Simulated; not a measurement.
## Charge state +1 of Cs_Na in Na2MoO4 (Fd-3m)

One charge state (+1) of a substitutional impurity in Na2MoO4 (Fd-3m), run in a cell of 56 host atoms with 1 Na taken out and 1 Cs put in.

Method: plane-wave PAW DFT, PBEsol; relaxation and single points of a defect supercell at fixed charge in a uniform background.

## (1) The starting structure

The cell holds 56 atoms: 15 Na, 1 Cs, 8 Mo and 32 O. Cell: a = 9.086 Å, b = 9.086 Å, c = 9.086 Å, α = 90.0°, β = 90.0°, γ = 90.0°. It derives from Na2MoO4 (space group Fd-3m). Nearest the centre at fractional (0.375, 0.625, 0.875): Cs14 at 0.00 Å, O25 at 2.39 Å, O44 at 2.39 Å, O34 at 2.39 Å, O54 at 2.39 Å, O50 at 2.39 Å, O30 at 2.39 Å, Na7 at 3.21 Å. The cell carries charge +1.

Known beforehand: the electronic dielectric constant, 2.94, and the static one, 6.43, from a response run on this crystal (DFPT, PBEsol) at that run's own cell.

The cell's shortest repeat is 9.1 Å.

Spin is on, and the cell's moment is fixed at 1 μB.

## (2) Relaxing the atoms, PBEsol

Each atom starts 0.05 Å or so off its site in a random direction: a symmetric start keeps its symmetry, and would miss off-centre moves and Jahn–Teller distortions. Forces are taken at one point at (¼, ¼, ¼). The cell holds 1 electron fewer than the neutral one, with a uniform background that keeps it neutral on the whole. The electron count is odd, so at least one spin is unpaired; this run locks the moment at 1 μB.

qp1_M1.relax/input.yaml reads:

```yaml
crystal:
  lattice:
    - [9.08573038, 0.0, 0.0]
    - [0.0, 9.08573038, 0.0]
    - [0.0, 0.0, 9.08573038]
  atoms:
    - { symbol: Na, position: [0.125, 0.125, 0.125] }
    - { symbol: Na, position: [0.125, 0.625, 0.625] }
    - { symbol: Na, position: [0.625, 0.125, 0.625] }
    - { symbol: Na, position: [0.625, 0.625, 0.125] }
    - { symbol: Na, position: [0.125, 0.375, 0.375] }
    - { symbol: Na, position: [0.125, 0.875, 0.875] }
    - { symbol: Na, position: [0.625, 0.375, 0.875] }
    - { symbol: Na, position: [0.625, 0.875, 0.375] }
    - { symbol: Na, position: [0.375, 0.375, 0.125] }
    - { symbol: Na, position: [0.375, 0.875, 0.625] }
    - { symbol: Na, position: [0.875, 0.375, 0.625] }
    - { symbol: Na, position: [0.875, 0.875, 0.125] }
    - { symbol: Na, position: [0.375, 0.125, 0.375] }
    - { symbol: Cs, position: [0.375, 0.625, 0.875] }
    - { symbol: Na, position: [0.875, 0.125, 0.875] }
    - { symbol: Na, position: [0.875, 0.625, 0.375] }
    - { symbol: Mo, position: [0.0, 0.0, 0.5] }
    - { symbol: Mo, position: [0.0, 0.5, 0.0] }
    - { symbol: Mo, position: [0.5, 0.0, 0.0] }
    - { symbol: Mo, position: [0.5, 0.5, 0.5] }
    - { symbol: Mo, position: [0.25, 0.25, 0.75] }
    - { symbol: Mo, position: [0.25, 0.75, 0.25] }
    - { symbol: Mo, position: [0.75, 0.25, 0.25] }
    - { symbol: Mo, position: [0.75, 0.75, 0.75] }
    - { symbol: O, position: [0.36275759, 0.36275759, 0.86275759] }
    - { symbol: O, position: [0.36275759, 0.86275759, 0.36275759] }
    - { symbol: O, position: [0.86275759, 0.36275759, 0.36275759] }
    - { symbol: O, position: [0.86275759, 0.86275759, 0.86275759] }
    - { symbol: O, position: [0.38724241, 0.11275759, 0.11275759] }
    - { symbol: O, position: [0.38724241, 0.61275759, 0.61275759] }
    - { symbol: O, position: [0.88724241, 0.11275759, 0.61275759] }
    - { symbol: O, position: [0.88724241, 0.61275759, 0.11275759] }
    - { symbol: O, position: [0.11275759, 0.11275759, 0.38724241] }
    - { symbol: O, position: [0.11275759, 0.61275759, 0.88724241] }
    - { symbol: O, position: [0.61275759, 0.11275759, 0.88724241] }
    - { symbol: O, position: [0.61275759, 0.61275759, 0.38724241] }
    - { symbol: O, position: [0.11275759, 0.38724241, 0.11275759] }
    - { symbol: O, position: [0.11275759, 0.88724241, 0.61275759] }
    - { symbol: O, position: [0.61275759, 0.38724241, 0.61275759] }
    - { symbol: O, position: [0.61275759, 0.88724241, 0.11275759] }
    - { symbol: O, position: [0.13724241, 0.13724241, 0.86275759] }
    - { symbol: O, position: [0.13724241, 0.63724241, 0.36275759] }
    - { symbol: O, position: [0.63724241, 0.13724241, 0.36275759] }
    - { symbol: O, position: [0.63724241, 0.63724241, 0.86275759] }
    - { symbol: O, position: [0.13724241, 0.36275759, 0.63724241] }
    - { symbol: O, position: [0.13724241, 0.86275759, 0.13724241] }
    - { symbol: O, position: [0.63724241, 0.36275759, 0.13724241] }
    - { symbol: O, position: [0.63724241, 0.86275759, 0.63724241] }
    - { symbol: O, position: [0.38724241, 0.38724241, 0.38724241] }
    - { symbol: O, position: [0.38724241, 0.88724241, 0.88724241] }
    - { symbol: O, position: [0.88724241, 0.38724241, 0.88724241] }
    - { symbol: O, position: [0.88724241, 0.88724241, 0.38724241] }
    - { symbol: O, position: [0.36275759, 0.13724241, 0.63724241] }
    - { symbol: O, position: [0.36275759, 0.63724241, 0.13724241] }
    - { symbol: O, position: [0.86275759, 0.13724241, 0.13724241] }
    - { symbol: O, position: [0.86275759, 0.63724241, 0.63724241] }
  host:
    repeats: [1, 1, 1]
    atoms:
      - { symbol: Na, position: [0.125, 0.125, 0.125] }
      - { symbol: Na, position: [0.125, 0.625, 0.625] }
      # ... 54 more atoms of the perfect host
total_charge: 1
basis:
  ecutwfc: 420
  xc_grid: 2
hamiltonian:
  xc: pbesol
kpoints:
  mp_grid: { grid: [1, 1, 1], shift: [0.25, 0.25, 0.25] }
magnetization:
  spin_polarized: true
  initial_magnetization: 1
  spin_locking: { lock_magnetization: hard }
scf:
  occupations: { method: fixed }
  max_iter: 100
output:
  forces: true
  charged_corrections:
    epsilon: 2.94
    static_epsilon: 6.43
    defect_position: [0.375, 0.625, 0.875]
relax:
  f_tol: 0.02
  max_steps: 80
  random_displacement: { amplitude: 0.05, seed: 3925 }
checkpoint:
  write: "../qp1_M1.relax.run"
  compress: false
  write_wavefunctions: true
  write_every: 100000
```

Started as:

```console
$ dft run input.yaml --threads 4 --pin off --max-ram 7536MiB --backend cpu --events-out ev --progress --plain --runs-dir out
```

Numbers of over 12 decimals in the logs are rounded to 6 here.

Log:

```text
[... repeated set-up lines and file paths are left out, and long positions are rounded to six places ...]
Engine: dft, aarch64-unknown-linux-gnu
Pseudopotentials: kind: paw
Pseudopotential: Na, paw, valence charge 9, recommended cutoff 420 eV (normal), Na.paw
Pseudopotential: Cs, paw, valence charge 9, recommended cutoff 420 eV (normal), Cs.paw
Pseudopotential: Mo, paw, valence charge 14, recommended cutoff 420 eV (normal), Mo.paw
Pseudopotential: O, paw, valence charge 6, recommended cutoff 420 eV (normal), O.paw
Functional definition: PBEsol
  exchange = pbesol_x
  correlation = pbesol_c
Crystal: 56 atoms, lattice volume = 750.032 Å³
Basis set: ecut = 420 eV, 14771 PW (Γ), exchange–correlation on 128×128×128 points (8 copies of the dense FFT grid, shifted against one another)
Bands: 280, of which v1, the nominal top of the filled ones, is band 224 counted from 1 (223 counted from 0)
Symmetry: 1 space group operations
k-points: 1
Non-local potential: Na, projectors of the file, l = 0: 3, l = 1: 2, l = 2: 1
Non-local potential: Cs, projectors of the file, l = 0: 3, l = 1: 2, l = 2: 2, l = 3: 2
Non-local potential: Mo, projectors of the file, l = 0: 3, l = 1: 2, l = 2: 2, l = 3: 1
Non-local potential: O, projectors of the file, l = 0: 2, l = 1: 2, l = 2: 1
PAW form: soft (Blöchl's): semilocal exchange-correlation on the pseudo side does not see the compensation charge
PAW frozen core: Na, regenerated for the run's functional, and the local potential with it (the file was generated under x = pbe(κ = 0.804, μ = 0.219515), c = pbe(β = 0.066725))
PAW frozen core: Cs, regenerated for the run's functional, and the local potential with it (the file was generated under x = pbe(κ = 0.804, μ = 0.219515), c = pbe(β = 0.066725))
PAW frozen core: Mo, regenerated for the run's functional, and the local potential with it (the file was generated under x = pbe(κ = 0.804, μ = 0.219515), c = pbe(β = 0.066725))
PAW frozen core: O, regenerated for the run's functional, and the local potential with it (the file was generated under x = pbe(κ = 0.804, μ = 0.219515), c = pbe(β = 0.066725))
PAW one-centre angular grid: Na, 110 points (default); XC on 64 Gauss nodes
PAW one-centre angular grid: Cs, 194 points (default); XC on 64 Gauss nodes
PAW one-centre angular grid: Mo, 590 points (default); XC on 64 Gauss nodes
PAW one-centre angular grid: O, 110 points (default); XC on 64 Gauss nodes
Initial density: superposition of atomic densities (chi_scale 0.1, normalization cell, long waves kept (reshape's long-wave potential 0.07 eV rms))
Starting moments: Σ|m| = 1 μB on 56 of 56 sites
Initial wavefunctions: pseudopotential atomic-orbital guess
Functional: x = pbesol(κ = 0.804, μ = 0.123457), c = pbesol(β = 0.046)
SCF iter   1: F=—  HF=-84934.903877 eV  |F-HF|=—  |Δ(HF+E_count)|=         —  Δρ=5.86e-2 (↑5.80e-2 ↓5.86e-2)  dr2=1.89e2  dr2_m=9.94e-2  M=1.000 μB ∫|m|=1.042 μB  β_m=0.30  ethr=3.10e-3  ⟨swp⟩=5.0  Hψ=1638  notcnv=0  defer=104
preconditioner: auto → Resta (q_TF=auto, 2.503 Å⁻¹)  ε∞=3.9  [insulator: Δε(μ)=0.029 eV  Ē_g=12.912 eV  n_scr=202 (ndim 8)  ℏωp=22.0 eV  f_vac=0.000  ε∞_Penn≈3.9]
spin=Collinear: Resta preconditioning applied to the charge; magnetization (m = ρ↑ − ρ↓) channel mixes plain (no charge-response kernel on spin).
SCF iter   2: F=—  HF=-84898.595875 eV  |F-HF|=—  |Δ(HF+E_count)|=    3.63e1  Δρ=3.15e-2 (↑2.97e-2 ↓3.15e-2)  dr2=4.21e1  dr2_m=1.31e-1  M=1.000 μB ∫|m|=1.090 μB  β_m=0.40  ethr=3.10e-3  ⟨swp⟩=3.0  Hψ=1032  notcnv=0  defer=97
SCF iter   3: F=—  HF=-84887.886685 eV  |F-HF|=—  |Δ(HF+E_count)|=    1.07e1  Δρ=1.68e-2 (↑1.38e-2 ↓1.68e-2)  dr2=7.51e0  dr2_m=1.17e-1  M=1.000 μB ∫|m|=1.122 μB  β_m=0.51  ethr=3.10e-3  ⟨swp⟩=2.5  Hψ=971  notcnv=0  defer=107
SCF iter   4: F=—  HF=-84886.446329 eV  |F-HF|=—  |Δ(HF+E_count)|=    1.44e0  Δρ=1.59e-2 (↑9.00e-3 ↓1.59e-2)  dr2=5.28e0  dr2_m=1.63e-1  M=1.000 μB ∫|m|=1.138 μB  β_m=0.47  ethr=1.68e-3  ⟨swp⟩=2.0  Hψ=815  notcnv=0  defer=97
SCF iter   5: F=—  HF=-84885.523872 eV  |F-HF|=—  |Δ(HF+E_count)|=   9.22e-1  Δρ=7.51e-3 (↑3.94e-3 ↓7.51e-3)  dr2=1.02e0  dr2_m=5.38e-2  M=1.000 μB ∫|m|=1.118 μB  β_m=0.50  ethr=1.18e-3  ⟨swp⟩=2.0  Hψ=733  notcnv=0  defer=98
SCF iter   6: F=—  HF=-84885.497525 eV  |F-HF|=—  |Δ(HF+E_count)|=   2.63e-2  Δρ=8.61e-3 (↑3.00e-3 ↓8.61e-3)  dr2=8.85e-1  dr2_m=8.69e-2  M=1.000 μB ∫|m|=1.131 μB  β_m=0.42  ethr=2.29e-4  ⟨swp⟩=2.5  Hψ=806  notcnv=0  defer=103
SCF iter   7: F=—  HF=-84885.404998 eV  |F-HF|=—  |Δ(HF+E_count)|=   9.25e-2  Δρ=5.74e-3 (↑1.29e-3 ↓5.74e-3)  dr2=3.10e-1  dr2_m=5.15e-2  M=1.000 μB ∫|m|=1.117 μB  β_m=0.62  ethr=1.98e-4  ⟨swp⟩=2.0  Hψ=638  notcnv=0  defer=109
SCF iter   8: F=—  HF=-84885.410205 eV  |F-HF|=—  |Δ(HF+E_count)|=   5.21e-3  Δρ=8.08e-3 (↑1.22e-3 ↓8.08e-3)  dr2=5.96e-1  dr2_m=1.01e-1  M=1.000 μB ∫|m|=1.130 μB  β_m=0.46  ethr=6.93e-5  ⟨swp⟩=3.0  Hψ=701  notcnv=0  defer=109
SCF iter   9: F=—  HF=-84885.402471 eV  |F-HF|=—  |Δ(HF+E_count)|=   7.73e-3  Δρ=5.58e-3 (↑4.14e-4 ↓5.58e-3)  dr2=2.52e-1  dr2_m=5.16e-2  M=1.000 μB ∫|m|=1.119 μB  β_m=0.37  ethr=6.93e-5  ⟨swp⟩=2.0  Hψ=535  notcnv=0  defer=109
SCF iter  10: F=—  HF=-84885.393582 eV  |F-HF|=—  |Δ(HF+E_count)|=   8.89e-3  Δρ=3.21e-3 (↑3.20e-4 ↓3.21e-3)  dr2=8.00e-2  dr2_m=1.74e-2  M=1.000 μB ∫|m|=1.114 μB  β_m=0.55  ethr=5.64e-5  ⟨swp⟩=1.0  Hψ=467  notcnv=0  defer=100
SCF iter  11: F=—  HF=-84885.392762 eV  |F-HF|=—  |Δ(HF+E_count)|=   8.19e-4  Δρ=3.31e-3 (↑2.32e-4 ↓3.31e-3)  dr2=9.06e-2  dr2_m=1.81e-2  M=1.000 μB ∫|m|=1.111 μB  β_m=0.62  ethr=1.79e-5  ⟨swp⟩=1.5  Hψ=601  notcnv=0  defer=101
SCF iter  12: F=—  HF=-84885.398462 eV  |F-HF|=—  |Δ(HF+E_count)|=   5.70e-3  Δρ=6.68e-3 (↑1.23e-4 ↓6.68e-3)  dr2=3.41e-1  dr2_m=7.58e-2  M=1.000 μB ∫|m|=1.130 μB  β_m=0.44  ethr=1.79e-5  ⟨swp⟩=2.0  Hψ=600  notcnv=0  defer=108  recentre
SCF iter  13: F=—  HF=-84885.392891 eV  |F-HF|=—  |Δ(HF+E_count)|=   5.57e-3  Δρ=4.16e-3 (↑7.90e-5 ↓4.16e-3)  dr2=1.33e-1  dr2_m=2.95e-2  M=1.000 μB ∫|m|=1.112 μB  β_m=0.72  ethr=1.79e-5  ⟨swp⟩=1.0  Hψ=467  notcnv=0  defer=101
SCF iter  14: F=—  HF=-84885.391478 eV  |F-HF|=—  |Δ(HF+E_count)|=   1.41e-3  Δρ=3.59e-4 (↑1.39e-4 ↓3.59e-4)  dr2=1.66e-3  dr2_m=1.90e-4  M=1.000 μB ∫|m|=1.093 μB  β_m=0.62  ethr=1.79e-5  ⟨swp⟩=1.0  Hψ=467  notcnv=0  defer=95
SCF iter  15: F=—  HF=-84885.393768 eV  |F-HF|=—  |Δ(HF+E_count)|=   2.29e-3  Δρ=3.91e-3 (↑6.55e-5 ↓3.91e-3)  dr2=1.17e-1  dr2_m=2.62e-2  M=1.000 μB ∫|m|=1.101 μB  β_m=0.62  ethr=3.72e-7  ⟨swp⟩=2.0  Hψ=786  notcnv=0  defer=97
[...]
SCF iter  27: F=-84885.393137 eV  HF=-84885.393137 eV  |F-HF|=4.58e-9  |Δ(HF+E_count)|=   1.44e-9  Δρ=9.13e-7 (↑1.42e-7 ↓9.13e-7)  dr2=6.57e-9  dr2_m=1.45e-9  M=1.000 μB ∫|m|=1.093 μB  ethr=7.49e-11  ⟨swp⟩=2.0  Hψ=621  notcnv=0
SCF 1 converged in 27 iterations: F = -84885.393137 eV  dr2 = 6.57e-9
  greatest PAW one-centre occupation: 0.999 electrons in one spin orbital (limit 2), on the Na atom at site 9 (counted from 0), in its partial waves of l = 0
relax step   1: F+E_penalty+E_count = -84885.39313702 eV  Δ(F+E_penalty+E_count) = +0.000e0 eV  max|allowed force component| = 4.076e0 eV/Å  Δτ_max = 0.0000 Å  (27 SCF iters, dr2 threshold 1.00e-5 eV, accepted)
[... the SCF cycles and remarks between the steps are left out from here to the last step ...]
relax step   2: F+E_penalty+E_count = -84888.01984394 eV  Δ(F+E_penalty+E_count) = -2.627e0 eV  max|allowed force component| = 1.232e0 eV/Å  Δτ_max = 0.1993 Å  (19 SCF iters, dr2 threshold 1.00e-4 eV, accepted)
relax step   3: F+E_penalty+E_count = -84888.59482213 eV  Δ(F+E_penalty+E_count) = -5.750e-1 eV  max|allowed force component| = 3.608e-1 eV/Å  Δτ_max = 0.1785 Å  (12 SCF iters, dr2 threshold 9.49e-5 eV, accepted)
relax step   4: F+E_penalty+E_count = -84888.67343361 eV  Δ(F+E_penalty+E_count) = -7.861e-2 eV  max|allowed force component| = 1.803e-1 eV/Å  Δτ_max = 0.1221 Å  (13 SCF iters, dr2 threshold 1.12e-5 eV, accepted)
relax step   5: F+E_penalty+E_count = -84888.69337574 eV  Δ(F+E_penalty+E_count) = -1.994e-2 eV  max|allowed force component| = 6.798e-2 eV/Å  Δτ_max = 0.0403 Å  (11 SCF iters, dr2 threshold 2.79e-6 eV, accepted)
relax step   6: F+E_penalty+E_count = -84888.69412034 eV  Δ(F+E_penalty+E_count) = -7.446e-4 eV  max|allowed force component| = 6.543e-2 eV/Å  Δτ_max = 0.0148 Å  (10 SCF iters, dr2 threshold 6.57e-7 eV, accepted)
relax step   7: F+E_penalty+E_count = -84888.69467820 eV  Δ(F+E_penalty+E_count) = -5.579e-4 eV  max|allowed force component| = 1.041e-2 eV/Å  Δτ_max = 0.0105 Å  (9 SCF iters, dr2 threshold 6.09e-7 eV, accepted)
iter 1 solved again at ethr=6.19e-12 eV; its pass at ethr=3.10e-3 eV (dr2=2.76e-8 eV) is discarded
SCF iter   1: F=—  HF=-84888.694678 eV  |F-HF|=—  |Δ(HF+E_count)|=         —  Δρ=1.23e-6 (↑9.81e-7 ↓1.23e-6)  dr2=2.78e-8  dr2_m=1.30e-9  M=1.000 μB ∫|m|=1.232 μB  β_m=0.30  ethr=6.19e-12  ⟨swp⟩=1.0  Hψ=1362  notcnv=0  defer=92
iter 2 did not close the SCF: its close was put off for a magnetic moment that had not settled (scf_convergence_deferred on its scf_iter line)
SCF iter   2: F=-84888.694678 eV  HF=-84888.694678 eV  |F-HF|=4.82e-9  |Δ(HF+E_count)|=   2.75e-9  Δρ=8.12e-7 (↑6.57e-7 ↓8.12e-7)  dr2=1.02e-8  dr2_m=7.68e-10  M=1.000 μB ∫|m|=1.232 μB  β_m=0.34  ethr=6.19e-12  ⟨swp⟩=2.0  Hψ=987  notcnv=0
SCF iter   3: F=-84888.694678 eV  HF=-84888.694678 eV  |F-HF|=3.89e-9  |Δ(HF+E_count)|=   2.97e-9  Δρ=5.37e-7 (↑4.89e-7 ↓5.37e-7)  dr2=5.27e-9  dr2_m=3.56e-10  M=1.000 μB ∫|m|=1.232 μB  ethr=2.28e-12  ⟨swp⟩=1.0  Hψ=1198  notcnv=0
SCF 8 converged in 3 iterations: F = -84888.694678 eV  dr2 = 5.27e-9
relax step   8: F+E_penalty+E_count = -84888.69467822 eV  Δ(F+E_penalty+E_count) = -1.326e-8 eV  max|allowed force component| = 1.042e-2 eV/Å  Δτ_max = 0.0000 Å  (3 SCF iters, accepted)
NSCF: frozen V_eff on 1 k-points
the band table was solved once a step of the walk had ended and its energy, with any forces and stress, was formed, with the checks that follow a solve (2210 applications of the Hamiltonian). They found nothing against the state; [...]
SCF converged after 3 iterations
Magnetization: 1.0000 μB (224.0000 up, 223.0000 down)
Absolute magnetization: 1.2321 μB (∫|ρ↑−ρ↓|, with the PAW one-centre terms)
Spin contamination: 0.0016 ħ² per cell (⟨S²⟩ above its minimum at these occupations)
Per-site moments (μB) at R_I (Å): [(0.000182597, 0.986264), (-0.000190968, 0.940245), (0.0001876, 0.986570), [... 53 left out ...]
Free energy (F): -84888.694678 eV
Harris-Foulkes:  -84888.694678 eV  (|F-HF|=3.89e-9)
Internal energy: -84888.694678 eV  (E = F + TS)
E sigma→0 (E₀):  -84888.694678 eV
Fermi energy:    4.663752 (↑ 4.635511, ↓ 4.663752) eV
--- Per-component energies (eV) ---
  E_band       = -5235.186805
  E_kinetic    = 11041.870270
  E_local      = -40878.078265  (includes V_loc(G=0)·N_el)
  E_nonlocal   = 4458.184877
  E_hartree    = 14349.271512
  E_xc         = -4520.911961
  E_vxc        = -5664.395671  (∫ρ·V_xc dr)
  E_paw        = -38796.501603  (= ΣΔE_a)
  E_vpaw       = -2891.389993  (= ΣTr[D̂ρ^β])
  E_aug_tail   = 0.078974  (compensation charges beyond the density's cutoff)
  E_ewald      = -30546.376657
  E_core_change = 3.768174  (= ΣΔE_core)
  E_smearing   = -0.000000  (= −TS)
  E_closure    = 0.000000  (closes the sum)
  E_deformation_potential = 14.485154  (in the stress; not in F)
  Σ components = -84888.694678   (vs F -84888.694678, Δ=0.00e0)
--- Forces (eV/Å), atoms counted from 1 ---
  atom   1  Na     0.00032756    -0.00020173    -0.00053701
  atom   2  Na    -0.00059672    -0.00317650    -0.00094958
  [... 3 atoms left out ...]
  atom   6  Na    -0.00197214     0.00166711     0.00112957
  [... 3 atoms left out ...]
  atom  10  Na    -0.00613944     0.00091110    -0.00333715
  [... 3 atoms left out ...]
  atom  14  Cs     0.00156081     0.00852534     0.00067974
  [... 10 atoms left out ...]
  atom  25  O     -0.00334607    -0.00178755     0.00108190
  [... 4 atoms left out ...]
  atom  30  O      0.00029249     0.00115461    -0.00226248
  [... 3 atoms left out ...]
  atom  34  O      0.00657726     0.00232467    -0.00565972
  [... 9 atoms left out ...]
  atom  44  O     -0.00760845    -0.00610785     0.00679171
  [... 5 atoms left out ...]
  atom  50  O      0.00496649     0.00081339     0.00294716
  [... 3 atoms left out ...]
  atom  54  O     -0.00261989    -0.00212853     0.00221706
  [... 2 atoms left out ...]
  max |Σ_I F_I| component: 6.11e-5 eV/Å
--- Charged-cell corrections in eV (Makov–Payne, q = +1.000 e, ε = 6.430) ---
  F (periodic)     = -84888.694678  (uncorrected; the corrections below are reported, never added to it)
  E_corr1          = +0.349668  (monopole, q²α_M/2εL)
  F Makov-Payne    = -84888.345010  (F + E_corr1; no measured alignment; for a localised charge, not one spread in a band: unchecked)
  no potential alignment in this run, which stands beside a crystal: run the host's input off dft write-host-input, and read the two finished runs by dft place-levels (neither reads a slab, a wire or a sheet, whose cell leaves a vacuum)
--- Band table (eV) ---
  k-point 0 ↑: bands = ["-55.7089", "-55.7083", "-55.7055", "-55.7046", [... 272 left out ...] "14.0480", "14.3235", "14.5410", "14.6697"]
  k-point 0 ↓: bands = ["-55.7192", "-55.7187", "-55.7156", "-55.7146", [... 272 left out ...] "14.0560", "14.3346", "14.5462", "14.6780"]
--- Relaxed structure (8 steps of the walk, 8 accepted, 0 SCFs on fresh bases) ---
  F+E_penalty+E_count = -84888.69467822 eV   max|allowed force component| = 1.042e-2 eV/Å
  atoms:
    - { symbol: Na, position: [0.128137, 0.126326, 0.122320] }
    - { symbol: Na, position: [0.121157, 0.629730, 0.621140] }
    [... 3 atoms left out ...]
    - { symbol: Na, position: [0.121078, 0.882437, 0.870508] }
    [... 3 atoms left out ...]
    - { symbol: Na, position: [0.370981, 0.882105, 0.621408] }
    [... 3 atoms left out ...]
    - { symbol: Cs, position: [0.374890, 0.625632, 0.875261] }
    [... 10 atoms left out ...]
    - { symbol: O, position: [0.371390, 0.326536, 0.870766] }
    [... 4 atoms left out ...]
    - { symbol: O, position: [0.379599, 0.623148, 0.577329] }
    [... 3 atoms left out ...]
    - { symbol: O, position: [0.076704, 0.623741, 0.879583] }
    [... 9 atoms left out ...]
    - { symbol: O, position: [0.673231, 0.629084, 0.870584] }
    [... 5 atoms left out ...]
    - { symbol: O, position: [0.379476, 0.925123, 0.879858] }
    [... 3 atoms left out ...]
    - { symbol: O, position: [0.370989, 0.629332, 0.173230] }
    [... 2 atoms left out ...]
```

The job ended after 6.3 min (4 threads of Arm Neoverse N1, shared host; peak memory 2.5 GiB; 25 min of CPU time).

Step by step:

| step | energy less that of the first step (eV) | largest force component (eV/Å) |
| --- | --- | --- |
| 1 | 0.0000 | 4.0762 |
| 2 | -2.6267 | 1.2321 |
| 3 | -3.2017 | 0.3608 |
| 4 | -3.2803 | 0.1803 |
| 5 | -3.3002 | 0.0680 |
| 6 | -3.3010 | 0.0654 |
| 7 | -3.3015 | 0.0104 |
| 8 | -3.3015 | 0.0104 |

The atoms that moved most (Å, from the sites as typed, ahead of the random displacement, the mean shift of all atoms taken out):

| atom | dx | dy | dz | length |
| --- | --- | --- | --- | --- |
| O25 | 0.076 | -0.340 | 0.071 | 0.356 |
| O34 | -0.330 | 0.089 | -0.072 | 0.349 |
| O50 | -0.073 | 0.333 | -0.069 | 0.348 |
| O54 | 0.073 | -0.083 | 0.325 | 0.343 |
| O44 | 0.325 | -0.085 | 0.069 | 0.343 |
| O30 | -0.072 | 0.084 | -0.324 | 0.342 |
| O37 | 0.053 | 0.103 | -0.078 | 0.139 |
| O45 | 0.086 | 0.061 | 0.084 | 0.135 |

The largest force component ends at 0.0104 eV/Å, within the tolerance of 0.02 eV/Å. The energy fell by 3.30 eV, counted from the randomly displaced start.

Neighbours of Cs14 at the end:

| atom | distance (Å) |
| --- | --- |
| O30 | 2.707 |
| O54 | 2.708 |
| O34 | 2.710 |
| O44 | 2.711 |
| O25 | 2.718 |
| O50 | 2.722 |
| Na2 | 3.263 |
| Na4 | 3.265 |
| Na9 | 3.275 |
| Na10 | 3.279 |
| Na7 | 3.279 |
| Na6 | 3.281 |

(Continued in part 2 of 2.)

[Logs are printed without paths, hosts, clocks, repeated set-up lines and the standing remarks that a program may print on its own settings, such as how far it seeks lower states.]

[Hosts, paths, dates, database ids (printed as entryN), source tags and the programs' standing remarks are cut or masked in the printed files.]

[A defect's name tells the site on which it was built; relaxed atoms can leave that site.]

[For some hosts the program warned that the k-mesh of the response run may be too coarse for force constants and the static dielectric constant; such warnings are not shown here.]
